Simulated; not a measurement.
# Band gap of SnSe2 (layers cut from the bulk crystal) from density functionals to GW, part 2 of 2

What gap does each level of theory give for SnSe2 (layers cut from the bulk crystal), and in what time?

Density functionals, hybrids and G0W0, plane waves, PAW. Known limits of the many-body steps: finite bands, screening cutoff and k mesh; no spin-orbit coupling in G0W0; screening cutoff under 40 eV in some runs.

So far. Step 4 (HSE06 on the 6×6×1 mesh): Over mesh and listed points the gap is 1.272 eV, from k = (0.100, 0.100, 0.000) to k = (0.500, 0.000, 0.000). The least direct gap found is 1.562 eV, at k = (0.450, 0.000, 0.000). On the 6×6×1 mesh alone the same run gives 1.298 eV, so that mesh misses an edge of HSE06: 1.298 − 1.272 = +0.026 eV. HSE06 against PBE: 1.272 − 0.644 = +0.628 eV, with the same mesh, files and cutoff, and both edges at the same k points.

In doubt: masses and optical values from hybrid runs of this build are listed as unsure (step 6), which bears on the screening that GW takes from such a start.

### 6. G0W0@HSE06, 6×6×1 mesh, 377 empty bands, screening to 39 eV, PAW set soft_1 files

This step: G0W0 on HSE06, plane waves, PAW; PAW set soft_1.

input.yaml reads:

```yaml
crystal:
  lattice:
    - [3.8397906219, 0.0, 0.0]
    - [-1.9198953109, 3.3253562237, 0.0]
    - [0.0, 0.0, 53.5]
  atoms:
    - { symbol: Se, position: [0.3333333333, 0.6666666667, 0.3582045063] }
    - { symbol: Sn, position: [0.0, 0.0, 0.3879861572] }
    - { symbol: Se, position: [0.6666666667, 0.3333333333, 0.4177714918] }
    - { symbol: Se, position: [0.3333333333, 0.6666666667, 0.4702486974] }
    - { symbol: Sn, position: [0.0, 0.0, 0.5] }
    - { symbol: Se, position: [0.6666666667, 0.3333333333, 0.5297513026] }
    - { symbol: Se, position: [0.3333333333, 0.6666666667, 0.5822285082] }
    - { symbol: Sn, position: [0.0, 0.0, 0.6120138428] }
    - { symbol: Se, position: [0.6666666667, 0.3333333333, 0.6417954937] }
  periodic: [true, true, false]
kpoints:
  mp_grid: { grid: [6, 6, 1] }
hamiltonian:
  xc: hse06
  pseudopotentials: { kind: paw, paw: { folder: soft_1 } }
scf:
  occupations: { method: fixed }
gw:
  n_empty_bands: 377
  ecut_chi: 39
  qp_bands: [v3, c3]
  qp_kpoints: band_edges
  screening: { model: contour_deformation }
```

Command:

```
> dft run input.yaml --threads 2 --pin off --max-ram 92160MiB --backend cuda --events-out ev --progress --plain --runs-dir out --devices 1 --max-vram 13GiB
```

Numbers of over 12 decimals in the logs are rounded to 6 here.

The program printed:

```text
GPUs: using 1 of 1 available (devices: 1).
[...]
GPU FFT provider: cuFFT
GPU libraries: cuBLAS 13.8.2, cuFFT 12.4.0, cuSOLVER 12.3.4
Crystal: 9 atoms, lattice volume = 683.124 Å³
Basis set: ecut = 420 eV, 13319 PW (Γ)
Bands: 83, of which v1, the nominal top of the filled ones, is band 69 counted from 1 (68 counted from 0)
Symmetry: 12 space group operations
[...]
k-points: 7 of 36
[...]
1    67     -6.5837   -17.4371     1.8459   -15.8671  0.7610    -6.3093    -6.3079  root
     1    68     -6.5637   -17.3263     1.9272   -15.7120  0.7652    -6.2526    -6.2508  root
[...]
6    69     -6.9290   -17.1943     1.9956   -15.4710  0.7581    -6.6583    -6.6567  root
     6    70     -4.6295   -10.4219    -2.6109   -13.6262  0.7839    -4.0301    -4.0360  root
     6    71     -4.0574   -10.7720    -2.7762   -14.2164  0.7729    -3.3787    -3.3892  root
     6    72     -3.4820   -11.3550    -3.0159   -15.0731  0.7613    -2.7627    -2.7797  root
[key lines of the parts left out:]
Free energy (F): -50911.636851 eV
Fermi energy:    -6.459891 eV
```

The job ended after 5.1 min (1 × NVIDIA H100 80GB HBM3 (shared by 6 runs) with 2 threads of AMD EPYC 7R13 (Zen 3), shared host; peak memory 3.9 GiB).

Numbers from this step:

```yaml
bands_summed: 446
plane_waves_in_the_screening_matrix: 313
g0w0_gap_over_the_corrected_points: 1.591 eV
k_of_the_valence_top: 0, 0.1667, 0
k_of_the_conduction_bottom: 0, -0.5, 0
starting_gap_on_the_mesh: 1.298 eV
z_at_the_valence_top: 0.7657
z_at_the_conduction_bottom: 0.7867
least_direct_g0w0_gap_over_the_corrected_points: 1.890 eV
```

Over all 7 irreducible mesh points the G0W0 gap is 1.591 eV, from k = (0.000, 0.167, 0.000) to k = (0.000, -0.500, 0.000). The HSE06 gap of this run on the mesh is 1.298 eV. The two states that bound the G0W0 gap lie that far apart at the start, so the correction of the gap is 1.591 − 1.298 = +0.293 eV. G0W0@HSE06 against G0W0@PBE with 881 bands: 1.591 − 1.227 = +0.364 eV. The runs also differ in empty bands (812 and 377) and screening cutoff (eV) (65.0 and 39), so how much of this comes from the start alone is not known.

### 7. Gap and time by level

Each gap is the least one over the points named; times are wall times on shared hosts, not benchmarks. A G0W0 time includes the run's own self-consistent start. Runs with listed points see these and the mesh alone, so an edge that moves elsewhere is missed. Rows marked * are further runs, not shown as steps, whose inputs differ from the G0W0 step on the same start in the columns given; solver thresholds can differ too. Symmetry makes (0.500, 0.000, 0.000) and (0.000, -0.500, 0.000) one point.

| level | mesh | files, cutoff | bands summed, screening | points | gap (eV) | valence top | conduction bottom | least direct gap (eV) | time |
| --- | --- | --- | --- | --- | --- | --- | --- | --- | --- |
| PBE | 6×6×1 | soft_1 PAW, 420 eV | - | mesh and path | 0.644 | (0.100, 0.100, 0.000) | (0.500, 0.000, 0.000) | 0.927 | 12 s |
| PBE+SOC | 6×6×1 | soft_1 PAW, 420 eV | - | mesh and listed points | 0.627 | (0.000, 0.167, 0.000) | (0.500, 0.000, 0.000) | 0.936 | 15 s |
| HSE06 | 6×6×1 | soft_1 PAW, 420 eV | - | mesh and listed points | 1.272 | (0.100, 0.100, 0.000) | (0.500, 0.000, 0.000) | 1.562 | 2 min |
| G0W0@PBE* | 6×6×1 | soft_1 PAW, 420 eV | 404, 36 eV | all 7 irreducible mesh points | 1.214 | (0.000, 0.167, 0.000) | (0.000, -0.500, 0.000) | 1.501 | 37 s |
| G0W0@PBE | 6×6×1 | soft_1 PAW, 420 eV | 881, 65 eV | all 7 irreducible mesh points | 1.227 | (0.000, 0.167, 0.000) | (0.000, -0.500, 0.000) | 1.499 | 1.9 min |
| G0W0@HSE06 | 6×6×1 | soft_1 PAW, 420 eV | 446, 39 eV | all 7 irreducible mesh points | 1.591 | (0.000, 0.167, 0.000) | (0.000, -0.500, 0.000) | 1.890 | 5.1 min |

### 8. Outcome

| Item | Value |
| --- | --- |
| PBE, over mesh and path | 0.644 eV |
| PBE+SOC, over mesh and listed points | 0.627 eV |
| HSE06, over mesh and listed points | 1.272 eV |
| G0W0@PBE (881 bands, 6×6×1), over all 7 irreducible mesh points | 1.227 eV |
| G0W0@HSE06, over all 7 irreducible mesh points | 1.591 eV |
| known limits | finite bands, screening cutoff and k mesh; no spin-orbit coupling in G0W0; screening cutoff under 40 eV in some runs |

**Reading.** The rows run from 0.627 eV (PBE+SOC) to 1.591 eV (G0W0@HSE06). They differ in bands and screening cutoff of G0W0 and the points over which the gap was sought as well as in level, so only pairs that share these are like for like. HSE06 against PBE: 1.272 − 0.644 = +0.628 eV, with the same mesh, files and cutoff, and both edges at the same k points. G0W0@PBE (881 bands, 6×6×1) moves the gap of its own start on the mesh by 1.227 − 0.686 = +0.541 eV, between the same two levels. Over mesh and path, PBE puts the valence top at k = (0.100, 0.100, 0.000), where no G0W0 correction was computed. The G0W0 gap over the whole zone is therefore not known from this run; at its settings it can only be equal to or under the 1.227 eV found, and no correction is carried over from another point. For the start itself the gap is 0.644 eV over mesh and path and 0.686 eV on the mesh of the G0W0 run. G0W0@HSE06 moves the gap of its own start on the mesh by 1.591 − 1.298 = +0.293 eV, between the same two levels. Over mesh and listed points, HSE06 puts the valence top at k = (0.100, 0.100, 0.000), where no G0W0 correction was computed. The G0W0 gap over the whole zone is therefore not known from this run; at its settings it can only be equal to or under the 1.591 eV found, and no correction is carried over from another point. For the start itself the gap is 1.272 eV over mesh and listed points and 1.298 eV on the mesh of the G0W0 run. What spin-orbit coupling does to the G0W0 levels was not computed, so no sum with the G0W0 gap is formed. For G0W0@PBE: from 404 bands and 36 eV to 881 bands and 65 eV the gap moves by 1.227 − 1.214 = +0.013 eV; bands and screening cutoff rise together, so their parts are not told apart. Two runs can't test a law of convergence, so the limit is not known. The other G0W0 rows are shown at one basis each (446 bands), so their distance from the limit is not known here. The G0W0 runs are scalar-relativistic. No pair of G0W0 runs that differ in the mesh alone is shown (6×6×1 is a supercell whose nearest images lie 23 Å apart), so the error from the mesh is not known here. G0W0 is shown with one set of atomic data (soft_1 PAW), so the error from the files is not known here. A screening cutoff under 40 eV is crude: G0W0@HSE06 with 446 bands at 39 eV and G0W0@PBE with 404 bands at 36 eV.

[Paths, hosts, dates, memory and timing lines, banners, echoed tables and standing remarks are left out of the program output.]

[Logs are printed without paths, hosts, clocks, repeated set-up lines and the standing remarks that a program may print on its own settings, such as how far it seeks lower states.]

[Runs of the session that timed out or met a known fault of the program may be left out.]

[Cells called generated may have been cut or substituted from an entry of the Crystallography Open Database or the Materials Project.]

[Hosts, paths, dates, database ids (printed as entryN), source tags and the programs' standing remarks are cut or masked in the printed files.]
